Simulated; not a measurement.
## Sharvin conductance of Re (P6_3/mmc)

Is Re (P6_3/mmc) a good ballistic conductor?

Program: an electronic-structure code. Level of theory: plane-wave DFT, PBE, PAW files; ballistic transport by layer matching (Landauer), zero bias. Results are calculated unless marked as measured.

This is a report of a sequence of runs, with most program output left out.

## (1) The starting structure

It takes space group P6_3/mmc (No. 194, hexagonal). The conventional cell has a = 2.761 Å, b = 2.761 Å, c = 4.458 Å, α = 90.00°, β = 90.00°, γ = 120.00°. Re has 12 Re at 2.74 to 2.76 Å nearest.

## (2) The bulk crystal

A single point of the primitive cell comes first: the pressure and the density of states show where the cell and the Fermi level stand, and the states by energy give velocity sums over the whole Fermi surface.

Contents of input.yaml:

```yaml
crystal:
  lattice:
    - [2.7608, 0.0, 0.0]
    - [-1.3804, 2.3909229348, 0.0]
    - [0.0, 0.0, 4.4582]
  atoms:
    - { symbol: Re, position: [0.3333333333, 0.6666666667, 0.25] }
    - { symbol: Re, position: [0.6666666667, 0.3333333333, 0.75] }
hamiltonian:
  xc: pbe
scf:
  occupations: { method: methfessel_paxton, width: 0.05 }
kpoints:
  mp_grid: { grid: [17, 17, 9] }
output:
  states_by_energy: { minimum_broadening: 0.025 }
  dos: { projected: false, e_range: [-8, 6], de: 0.05 }
  forces: true
  stress: true
  write_potential: true
  write_density: true
  volumetric_format: npy
  elf: true
```

Run with:

```console
dft run input.yaml --threads 4 --pin off --max-ram 15360MiB --backend cpu --events-out ev --progress --plain --runs-dir out
```

Elapsed: 86 s, on 4 threads of Arm Neoverse V2, shared host; peak memory 1.1 GiB; 5.1 min of CPU time.

Numbers from this step:

* free energy: -21736.1466 eV
* Fermi energy: 23.97 eV
* pressure: 5.981 GPa

The density of states has structure finer than the step of the table below, so its rows give means over 0.25 eV, whole bins alone (the curve runs from -8 to 2.6 eV). Peaks (eV: height): -5.150: 2.56, -4.200: 2.88, -3.300: 2.89, -2.200: 3.62, -0.750: 3.45, 0.300: 1.61.

Cut short of the highest computed levels, where the bands run out. Table of density of states by energy, zero at the Fermi level; means over each step:

```tsv
energy (eV)	density of states (states/eV a cell)
-7.75	0.227
-7.50	0.253
-7.25	0.279
-7.00	0.352
-6.75	0.447
-6.50	1.04
-6.25	1.51
-6.00	1.41
-5.75	1.76
-5.50	1.88
-5.25	2.21
-5.00	1.81
-4.75	1.69
-4.50	1.24
-4.25	2.13
-4.00	1.90
-3.75	1.77
-3.50	2.33
-3.25	2.68
-3.00	1.92
-2.75	0.880
-2.50	1.08
-2.25	2.99
-2.00	2.71
-1.75	2.55
-1.50	2.46
-1.25	2.65
-1.00	2.56
-0.75	3.18
-0.50	2.48
-0.25	2.03
0.00	1.36
0.25	1.46
0.50	1.32
0.75	1.31
1.00	1.17
1.25	1.16
1.50	1.12
1.75	1.10
2.00	1.20
2.25	1.22
```

Electrostatic potential energy in the ac plane at fractional y = 0.333, with atoms of Re within 0.2 Å of it. With pseudopotentials it is smooth inside the atoms' cores, unlike the true potential.

Values in eV, 22 rows by 14 columns, each cell a mean:
```
 21  23  24  24  23  20  17  12   6   3   4   8  14  18
 18  22  24  24  21  17   8  -5 -16 -21 -20 -13  -1  11
 14  20  23  22  19  10  -7 -24 -34 -38 -37 -31 -19  -1
  8  18  22  21  16   2 -19 -35 -44 -48 -47 -42 -31 -12
  4  17  21  20  14  -3 -26 -41 -48 -48 -48 -48 -36 -19
  4  17  21  20  14  -3 -26 -41 -48 -48 -48 -47 -36 -19
  8  18  22  21  16   2 -19 -35 -45 -46 -46 -42 -31 -12
 14  20  23  22  19  10  -7 -24 -34 -38 -37 -31 -19  -1
 18  22  24  23  21  16   7  -6 -16 -21 -20 -13  -2  11
 21  23  24  24  23  20  16  11   5   1   2   6  13  18
 22  23  23  23  23  22  21  19  17  16  16  18  20  21
 21  20  20  20  21  21  22  22  22  22  22  22  22  22
 18  16  14  14  16  19  21  23  24  24  24  24  23  21
 14   9   5   6   9  15  19  22  24  24  24  23  21  18
  8   0  -4  -3   2   9  16  21  23  24  24  23  20  15
  4  -5 -10  -9  -3   6  14  20  22  24  24  22  19  13
  4  -5 -10  -9  -3   6  14  20  22  24  24  22  19  13
  8   0  -4  -4   1   9  16  20  23  24  24  23  20  15
 13   8   5   5   9  14  19  22  24  24  24  23  21  18
 18  16  14  14  16  19  21  23  24  24  24  24  23  21
 21  20  20  20  21  21  22  22  22  22  22  23  23  22
 22  23  23  23  23  22  21  20  18  17  18  19  20  22
```
Columns run along a (2.8 Å; values clipped at the 3rd and 97th percentile), rows up along c (4.5 Å). Atoms in or near the plane, at fractional coordinates: Re at (0.67, 0.75).

Valence density in the ac plane at fractional y = 0.333, with atoms of Re within 0.2 Å of it. It is the smooth field of the valence electrons, not physical close to the nuclei.

Ten even steps from '0' (0.3 e/Å³) to '9' (6.9 e/Å³):
```
00000000000000
00000001232210
00000013566421
00000126899742
00000147999963
10000148999963
00000137999852
00000024788631
00000012344310
00000000111100
00000000000000
00000000000000
00000000000000
00000000000000
00110000000000
01111000000000
11221000000000
01221000000000
01111000000000
00000000000000
00000000000000
00000000000000
00000000000000
```
Columns run along a (2.8 Å), rows up along c (4.5 Å). Atoms in or near the plane, at fractional coordinates: Re at (0.67, 0.75).

ELF in the ac plane at fractional y = 0.333, with atoms of Re within 0.2 Å of it. It is the smooth field of the valence electrons, not physical close to the nuclei.

Values, 22 rows by 14 columns, each cell a mean:
```
0.33 0.37 0.38 0.38 0.36 0.31 0.27 0.26 0.29 0.32 0.31 0.28 0.26 0.28
0.26 0.34 0.39 0.38 0.31 0.25 0.29 0.41 0.53 0.58 0.57 0.50 0.36 0.26
0.25 0.30 0.38 0.36 0.27 0.27 0.43 0.62 0.71 0.72 0.72 0.69 0.57 0.36
0.29 0.28 0.37 0.35 0.26 0.34 0.58 0.72 0.70 0.62 0.64 0.72 0.69 0.50
0.33 0.28 0.37 0.34 0.27 0.39 0.64 0.73 0.60 0.40 0.45 0.66 0.72 0.57
0.33 0.28 0.37 0.34 0.27 0.40 0.64 0.73 0.60 0.38 0.43 0.66 0.72 0.57
0.29 0.28 0.37 0.35 0.26 0.34 0.58 0.71 0.69 0.61 0.63 0.71 0.69 0.50
0.25 0.30 0.38 0.36 0.27 0.27 0.44 0.62 0.70 0.71 0.71 0.68 0.57 0.37
0.27 0.34 0.39 0.38 0.31 0.26 0.30 0.43 0.54 0.58 0.57 0.50 0.38 0.27
0.32 0.36 0.38 0.37 0.35 0.31 0.28 0.29 0.32 0.35 0.35 0.31 0.27 0.28
0.36 0.34 0.32 0.32 0.34 0.36 0.35 0.31 0.29 0.28 0.28 0.29 0.32 0.35
0.33 0.27 0.25 0.25 0.29 0.34 0.39 0.40 0.38 0.37 0.37 0.39 0.40 0.38
0.27 0.23 0.23 0.23 0.25 0.29 0.35 0.41 0.44 0.45 0.45 0.43 0.40 0.33
0.25 0.27 0.29 0.29 0.28 0.27 0.30 0.36 0.42 0.44 0.44 0.41 0.34 0.28
0.29 0.36 0.40 0.40 0.35 0.29 0.27 0.31 0.37 0.40 0.40 0.36 0.29 0.25
0.32 0.42 0.48 0.47 0.41 0.32 0.26 0.28 0.33 0.37 0.37 0.32 0.27 0.25
0.33 0.43 0.48 0.47 0.41 0.32 0.26 0.28 0.33 0.37 0.36 0.32 0.26 0.25
0.29 0.36 0.41 0.41 0.36 0.29 0.27 0.31 0.36 0.40 0.40 0.35 0.29 0.25
0.25 0.27 0.30 0.30 0.28 0.27 0.30 0.36 0.41 0.44 0.44 0.41 0.34 0.27
0.26 0.23 0.22 0.23 0.24 0.29 0.35 0.41 0.45 0.46 0.45 0.44 0.40 0.33
0.32 0.27 0.24 0.24 0.28 0.34 0.40 0.41 0.39 0.38 0.38 0.40 0.41 0.38
0.37 0.34 0.32 0.32 0.35 0.37 0.36 0.32 0.28 0.26 0.27 0.29 0.33 0.36
```
Columns run along a (2.8 Å), rows up along c (4.5 Å). Atoms in or near the plane, at fractional coordinates: Re at (0.67, 0.75).

The pressure of 6.0 GPa shows that this functional would expand the cell, by an amount that the stiffness sets; the lattice is kept as given.

## (3) Current along the normal of (001)

The cell is set up so that its first two vectors span the (001) plane. A perfect crystal passes every channel, so the count of right-moving states at the Fermi level is the result. The mesh across the current, 34×34, is finer than the density's, because channels open and close sharply across the zone. Energies from -0.27 to 0.27 eV in steps of 0.036 eV cover the slope of the Fermi function at 300 K, so the program can form a conductance.

Contents of input.yaml:

```yaml
crystal:
  lattice:
    - [2.7608, 0.0, 0.0]
    - [-1.3804, 2.3909229348, 0.0]
    - [0.0, 0.0, 4.4582]
  atoms:
    - { symbol: Re, position: [0.6666666667, 0.3333333333, 0.25] }
    - { symbol: Re, position: [0.3333333333, 0.6666666667, 0.75] }
hamiltonian:
  xc: pbe
scf:
  occupations: { method: methfessel_paxton, width: 0.05 }
kpoints:
  mp_grid: { grid: [16, 16, 9] }
output:
  transmission:
    leads: [[0, 0]]
    kmesh: [34, 34]
    e_range: [-0.27, 0.27]
    de: 0.036
```

Wall time 26 s (4 threads); peak memory 0.34 GiB.

This step gave:

* free energy: -21736.1454 eV
* energy at zero smearing: -21736.1453 eV
* Fermi energy: 23.96 eV
* cell area: 6.601 Å²
* ballistic conductance of the lead: 1.55e15 S/m²
* estimated errors of the lead's conductance: 0, 3.3, 0.5 % (band edges, k-mesh, distance from neutral)
* lead conductance per cell: 1.318 G₀

Per spin. Open channels, zone mean, lead against energy, zero at the Fermi level:

```tsv
energy (eV)	open channels, zone mean, lead
-0.270	1.42
-0.234	1.38
-0.198	1.31
-0.162	1.31
-0.126	1.37
-0.090	1.32
-0.054	1.35
-0.018	1.32
0.018	1.31
0.054	1.28
0.090	1.30
0.126	1.28
0.162	1.29
0.198	1.35
0.234	1.29
0.270	1.31
```

Open channels over k1 and k2. At -0.0180 eV from the Fermi level (the log's summary may quote the solved energy on the other side of it).

Ten even steps from '0' (0.00) to '9' (3.00), each cell a mean:
```
9999533333333339999999333333333799
9999933333333335999999333333333359
3377733333333333377733333333433333
3333333333333333333333333333653333
3333333333334433333333333333333333
3333333333366745433333333333333333
3333333335863001646533333333333333
3333333367323222334247433333333444
7333333348003333333104633333333999
9995333335503331313330373333339999
9999733333733331333133355333339999
9999933333383233323233327433333799
9999533333345003323233300633333355
3777333333335821333333311863333333
3333333333333445734100348643333333
3333333333333333356434485333333333
3333333333333333333336633333333333
3333355333333333333333333333333333
3333335333333334443333333333334443
7733333333333779997333333333339997
9995333333333999999933333333338999
9999333333333599999973333333333999
```
Columns: k1 (b1) from -0.5 to 0.471; rows upwards: k2 (b2) from -0.5 to 0.471.

K parallel (0, 0); listed up to 1.5 Å⁻¹. The Im kz of the slowest decaying states by energy, zero at the Fermi level:

```tsv
energy (eV)	decay 1 (Å⁻¹)	decay 2 (Å⁻¹)	decay 3 (Å⁻¹)	decay 4 (Å⁻¹)
-0.270	0.211	0.300	0.507	1.47
-0.234	0.205	0.309	0.512	1.47
-0.198	0.198	0.318	0.518	1.47
-0.162	0.191	0.327	0.523	1.46
-0.126	0.183	0.335	0.528	1.46
-0.090	0.174	0.343	0.533	1.46
-0.054	0.165	0.350	0.539	1.45
-0.018	0.155	0.357	0.544	1.45
0.018	0.144	0.364	0.548	1.45
0.054	0.131	0.370	0.553	1.44
0.090	0.117	0.376	0.558	1.44
0.126	0.101	0.381	0.563	1.44
0.162	0.0798	0.387	0.567	1.43
0.198	0.0504	0.392	0.572	1.43
0.234	0.397	0.576	1.43	-
0.270	0.401	0.581	1.42	-
```

The program's largest error estimate for it is 3.3 %, from the k-mesh.

By hand: G/A = G0 N/A = 7.748×10⁻⁵ S × 1.318 / 6.601×10⁻²⁰ m² = 1.55×10¹⁵ S/m², with N the thermal mean of the channels per spin.

## (4) Current along the normal of (100)

The cell is set up so that its first two vectors span the (100) plane. A perfect crystal passes every channel, so the count of right-moving states at the Fermi level is the result.

System of this step: Re. Symmetry: P6_3/mmc, No. 194, hexagonal system. Conventional cell: a = 2.761 Å, b = 2.761 Å, c = 4.458 Å, α = 90.00°, β = 90.00°, γ = 120.00°. Nearest to Re lie 12 Re at 2.74 to 2.76 Å. built on the (1 0 0) plane.

Contents of input.yaml:

```yaml
crystal:
  lattice:
    - [2.7608, 0.0, 0.0]
    - [0.0, 4.4582, 0.0]
    - [0.0, 0.0, 4.7818458695]
  atoms:
    - { symbol: Re, position: [0.5, 0.75, 0.1666666667] }
    - { symbol: Re, position: [0.0, 0.25, 0.3333333333] }
    - { symbol: Re, position: [0.0, 0.75, 0.6666666667] }
    - { symbol: Re, position: [0.5, 0.25, 0.8333333333] }
hamiltonian:
  xc: pbe
scf:
  occupations: { method: methfessel_paxton, width: 0.05 }
kpoints:
  mp_grid: { grid: [14, 9, 8] }
output:
  transmission:
    leads: [[0, 0]]
    kmesh: [30, 18]
    e_range: [-0.27, 0.27]
    de: 0.036
```

Wall time 4.6 min (4 threads); peak memory 0.55 GiB.

Numbers from this step:

```
free energy                                : -43472.2957 eV
Fermi energy                               : 23.98 eV
cell area                                  : 12.31 Å²
ballistic conductance of the lead          : 1.14e15 S/m²
estimated errors of the lead's conductance : 0, 8.2, 0.1 % (band edges, k-mesh, distance from neutral)
lead conductance per cell                  : 1.817 G₀
```

Per spin. Open channels, zone mean, lead against energy, zero at the Fermi level:

```tsv
energy (eV)	open channels, zone mean, lead
-0.270	2.20
-0.234	2.14
-0.198	2.14
-0.162	2.08
-0.126	1.96
-0.090	1.93
-0.054	1.85
-0.018	1.84
0.018	1.78
0.054	1.76
0.090	1.74
0.126	1.82
0.162	1.82
0.198	1.77
0.234	1.69
0.270	1.71
```

Open channels over k1 and k2. At -0.0180 eV from the Fermi level (the log's summary may quote the solved energy on the other side of it).

Ten even steps from '0' (0.00) to '9' (8.00):
```
555752022222233333222222025755
775522012222333233322221022557
755520002222332223322220002555
225220001222222222222210002252
222200000111222222211100000222
222000000111122222111100000022
000000001111112221111110000000
000000011112535553521111000000
000001012337567776573321010000
000000011112535553521111000000
000000001111112221111110000000
222000000111122222111100000022
222200000111222222211100000222
225220001222222222222210002252
755520002222332223322220002555
775522012222333233322221022557
555752022222233333222222025755
999722777222225552222277722799
```
Columns: k1 (b1) from -0.5 to 0.467; rows upwards: k2 (b2) from -0.5 to 0.444.

K parallel (0, 0); listed up to 1.5 Å⁻¹. Im kz of the slowest decaying states against energy, zero at the Fermi level:

```tsv
energy (eV)	decay 1 (Å⁻¹)	decay 2 (Å⁻¹)	decay 3 (Å⁻¹)	decay 4 (Å⁻¹)
-0.270	0.243	0.291	0.481	1.47
-0.234	0.251	0.300	0.483	1.47
-0.198	0.258	0.310	0.485	1.47
-0.162	0.265	0.319	0.487	1.46
-0.126	0.271	0.328	0.489	1.46
-0.090	0.277	0.336	0.491	1.46
-0.054	0.283	0.344	0.493	1.46
-0.018	0.289	0.351	0.495	1.46
0.018	0.294	0.359	0.497	1.46
0.054	0.300	0.366	0.499	1.46
0.090	0.305	0.373	0.500	1.45
0.126	0.310	0.379	0.502	1.45
0.162	0.314	0.386	0.504	1.45
0.198	0.319	0.392	0.506	1.45
0.234	0.0630	0.0749	0.323	0.398
0.270	0.102	0.113	0.328	0.404
```

The ballistic conductance of the lead is 1.1e15 S/m², 26 % under the 1.5e15 S/m² of the last finished run.

## (5) Current along the normal of (101)

The cell is set up so that its first two vectors span the (101) plane. A perfect crystal passes every channel, so the count of right-moving states at the Fermi level is the result.

This run holds the same structure in another cell (a 2.761 → 5.244 Å, b 4.458 → 2.761 Å, β 90.0 → 117.1°, γ 90.0 → 74.7°).

Contents of input.yaml:

```yaml
crystal:
  lattice:
    - [5.2438119608, 0.0, 0.0]
    - [0.7267629634, 2.663424907, 0.0]
    - [-2.1802888901, 0.5949306889, 4.2140773309]
  atoms:
    - { symbol: Re, position: [0.75, 0.125, 0.2083333333] }
    - { symbol: Re, position: [0.25, 0.375, 0.2916666667] }
    - { symbol: Re, position: [0.75, 0.625, 0.7083333333] }
    - { symbol: Re, position: [0.25, 0.875, 0.7916666667] }
hamiltonian:
  xc: pbe
scf:
  occupations: { method: methfessel_paxton, width: 0.05 }
kpoints:
  mp_grid: { grid: [15, 15, 10] }
output:
  transmission:
    leads: [[0, 0]]
    kmesh: [32, 32]
    e_range: [-0.27, 0.27]
    de: 0.036
```

Wall time 7.9 min (4 threads); peak memory 1 GiB.

This step gave:

* free energy: -43472.2887 eV
* cell area: 13.97 Å²
* ballistic conductance of the lead: 1.24e15 S/m²
* estimated errors of the lead's conductance: 0, 2.2, 0.1 % (band edges, k-mesh, distance from neutral)
* lead conductance per cell: 2.234 G₀

Per spin. Table of open channels, zone mean, lead by energy, zero at the Fermi level:

```tsv
energy (eV)	open channels, zone mean, lead
-0.270	2.61
-0.234	2.54
-0.198	2.51
-0.162	2.44
-0.126	2.37
-0.090	2.35
-0.054	2.29
-0.018	2.21
0.018	2.22
0.054	2.23
0.090	2.22
0.126	2.22
0.162	2.26
0.198	2.25
0.234	2.18
0.270	2.21
```

Open channels over k1 and k2. At -0.0180 eV from the Fermi level (the log's summary may quote the solved energy on the other side of it).

Values, 12 rows by 16 columns, each cell a mean:
```
3.00 2.56 2.69 3.19 2.88 2.94 2.62 2.88 2.19 2.50 3.50 4.12 4.06 3.06 2.19 2.50
1.63 1.50 1.75 2.00 1.56 1.69 1.25 1.56 1.12 1.38 1.69 1.44 1.69 1.19 1.31 1.38
1.00 1.00 1.00 1.00 1.00 1.19 1.00 1.00 1.75 1.37 1.37 1.56 1.38 1.00 1.00 1.19
1.00 1.00 1.00 1.00 1.00 2.00 2.81 3.31 3.12 2.62 2.94 3.31 3.00 2.56 1.38 1.00
1.00 1.00 1.06 1.31 1.50 3.00 3.94 3.63 3.56 3.50 3.56 3.88 3.31 1.81 1.31 1.00
1.00 1.00 1.87 2.00 2.37 4.94 5.62 5.44 5.12 5.87 5.50 4.81 2.12 2.00 1.81 1.00
1.00 1.38 2.00 2.00 3.81 4.75 4.75 4.88 5.12 4.56 4.94 2.75 2.00 1.75 1.19 1.00
1.00 1.00 1.25 2.87 3.75 3.12 3.25 3.19 3.19 3.50 3.50 1.31 1.13 1.00 1.00 1.00
1.00 1.37 1.62 2.25 3.12 2.62 2.12 2.81 2.75 2.25 1.88 1.38 1.00 1.00 1.00 1.00
1.00 1.00 1.00 1.00 1.00 1.00 1.00 1.00 1.00 1.00 1.00 1.12 1.00 1.00 1.00 1.13
2.00 1.87 1.56 2.50 2.56 2.31 2.62 1.50 1.75 2.19 2.19 1.81 2.56 2.69 1.88 2.38
3.00 2.00 2.88 3.62 4.69 3.44 2.94 2.19 2.88 2.44 3.00 3.25 3.56 3.06 2.94 2.50
```
Columns: k1 (b1) from -0.5 to 0.469; rows upwards: k2 (b2) from -0.5 to 0.469.

K parallel (0, 0); listed up to 1.5 Å⁻¹. Im kz of the slowest decaying states against energy, zero at the Fermi level:

```tsv
energy (eV)	decay 1 (Å⁻¹)	decay 2 (Å⁻¹)	decay 3 (Å⁻¹)	decay 4 (Å⁻¹)
-0.270	0.227	0.249	0.355	0.634
-0.234	0.222	0.247	0.371	0.634
-0.198	0.216	0.245	0.386	0.635
-0.162	0.210	0.241	0.401	0.636
-0.126	0.202	0.236	0.415	0.637
-0.090	0.193	0.230	0.429	0.638
-0.054	0.183	0.223	0.443	0.639
-0.018	0.170	0.215	0.456	0.640
0.018	0.155	0.204	0.468	0.641
0.054	0.134	0.192	0.480	0.642
0.090	0.104	0.177	0.492	0.642
0.126	0.0492	0.159	0.503	0.643
0.162	0.134	0.513	0.644	0.800
0.198	0.0999	0.524	0.645	0.799
0.234	0.0411	0.0926	0.121	0.534
0.270	0.149	0.175	0.543	0.647
```

The ballistic conductance of the lead is 1.2e15 S/m², 8.4 % over the 1.1e15 S/m² of the last finished run, no more than the error estimates, leads' steps apart, of 8.2 and 2.2 % together.

## (6) Sums over the Fermi surface

This step: plane-wave DFT, PBE, PAW files; ballistic transport by layer matching (Landauer), zero bias; Drude sums at 300 K from the states by energy.

Numbers from this step:

* neutral level: 0.006561 eV from the run's Fermi level
* DOS at the Fermi level: 1.510 states/eV a cell
* DOS at the Fermi level per atom: 0.7552 states/eV an atom
* plasma energies: 6.984, 6.984, 8.750 eV
* r.m.s. Fermi speed: 657776 m/s
* resistivity × relaxation time, principal values: 6.39e-22, 1.00e-21, 1.00e-21 Ω m s
* resistivity × relaxation time: 8.43e-22 Ω m s

Conductivity over relaxation time, 300 K, Cartesian axes of the cell (S/(m s)):

```
 996752000000000000000                   7101                      0
                  7101  996752000000000000000                      0
                     0                      0 1564540000000000131072
```

Density of states, thermal kernel of 300 K against energy, zero at the neutral level; read off at these points:

```tsv
energy (eV)	density of states, thermal kernel of 300 K (states/eV a cell)
-1.50	2.39
-1.35	2.50
-1.20	2.65
-1.05	2.67
-0.95	2.72
-0.80	3.13
-0.75	3.15
-0.65	2.88
-0.50	2.32
-0.35	2.08
-0.20	2.00
-0.05	1.60
0.00	1.51
0.05	1.49
0.20	1.51
0.35	1.42
0.50	1.33
0.65	1.28
0.80	1.24
0.95	1.21
1.05	1.19
1.20	1.16
1.35	1.13
1.50	1.11
```

The squared plasma energy by chemical potential, zero at the neutral level:

```tsv
chemical potential (eV)	xx = yy (eV²)	zz (eV²)
-1.50	67.0	59.2
-1.40	70.4	59.9
-1.35	71.8	61.4
-1.25	73.4	65.0
-1.20	73.8	66.0
-1.10	73.0	66.6
-1.00	73.1	67.2
-0.95	73.0	67.8
-0.85	71.8	70.9
-0.75	71.1	73.8
-0.70	70.4	73.5
-0.60	68.2	73.5
-0.55	66.8	75.0
-0.45	63.9	77.1
-0.35	60.4	77.2
-0.30	58.0	76.6
-0.20	53.6	75.4
-0.10	50.4	75.8
-0.05	49.4	76.1
0.00	48.8	76.6
0.05	48.3	77.1
0.10	47.8	77.7
0.20	46.9	78.8
0.30	46.3	80.0
0.35	46.3	80.7
0.45	46.6	81.8
0.55	47.4	83.4
0.60	48.0	84.8
0.70	49.3	88.0
0.75	49.7	88.4
0.85	50.4	88.2
0.95	51.4	87.7
1.00	52.0	87.4
1.10	53.3	86.7
1.20	54.8	85.9
1.25	55.6	85.6
1.35	57.4	84.9
1.40	58.3	84.7
1.50	60.4	84.3
```

The last column is rho x lambda for a spherical Fermi surface alone. Sharvin, by row:

```tsv
run	G per area (S/m²)	0.75 / (G per area) (Ω m²)
hkl001	1.55e15	4.85e-16
hkl100	1.14e15	6.56e-16
hkl101	1.24e15	6.05e-16
```

## (7) Transmission mesh of span 20 Å

This rung of the mesh ladder takes 10×10 points.

This step: plane-wave DFT, PBE, PAW files; ballistic transport by layer matching (Landauer), zero bias.

System of this step: Re. It takes space group P6_3/mmc (No. 194, hexagonal). The conventional cell has a = 2.761 Å, b = 2.761 Å, c = 4.458 Å, α = 90.00°, β = 90.00°, γ = 120.00°. Nearest to Re lie 12 Re at 2.74 to 2.76 Å. built on the (0 0 1) plane.

Contents of input.yaml:

```yaml
crystal:
  lattice:
    - [2.7608, 0.0, 0.0]
    - [-1.3804, 2.3909229348, 0.0]
    - [0.0, 0.0, 4.4582]
  atoms:
    - { symbol: Re, position: [0.6666666667, 0.3333333333, 0.25] }
    - { symbol: Re, position: [0.3333333333, 0.6666666667, 0.75] }
hamiltonian:
  xc: pbe
scf:
  occupations: { method: methfessel_paxton, width: 0.05 }
kpoints:
  mp_grid: { grid: [16, 16, 9] }
output:
  transmission:
    leads: [[0, 0]]
    kmesh: [10, 10]
    e_range: [-0.27, 0.27]
    de: 0.036
```

It took 4 s on 4 threads; peak memory 0.34 GiB; 11 s of CPU time.

The run finished with changed settings (output.transmission.kmesh = [10, 10]); it serves as a test.

(Continued in part 2 of 2.)

[Logs are printed without paths, hosts, clocks, repeated set-up lines and the standing remarks that a program may print on its own settings, such as how far it seeks lower states.]

[Hosts, paths, dates, database ids (printed as entryN), source tags and the programs' standing remarks are cut or masked in the printed files.]
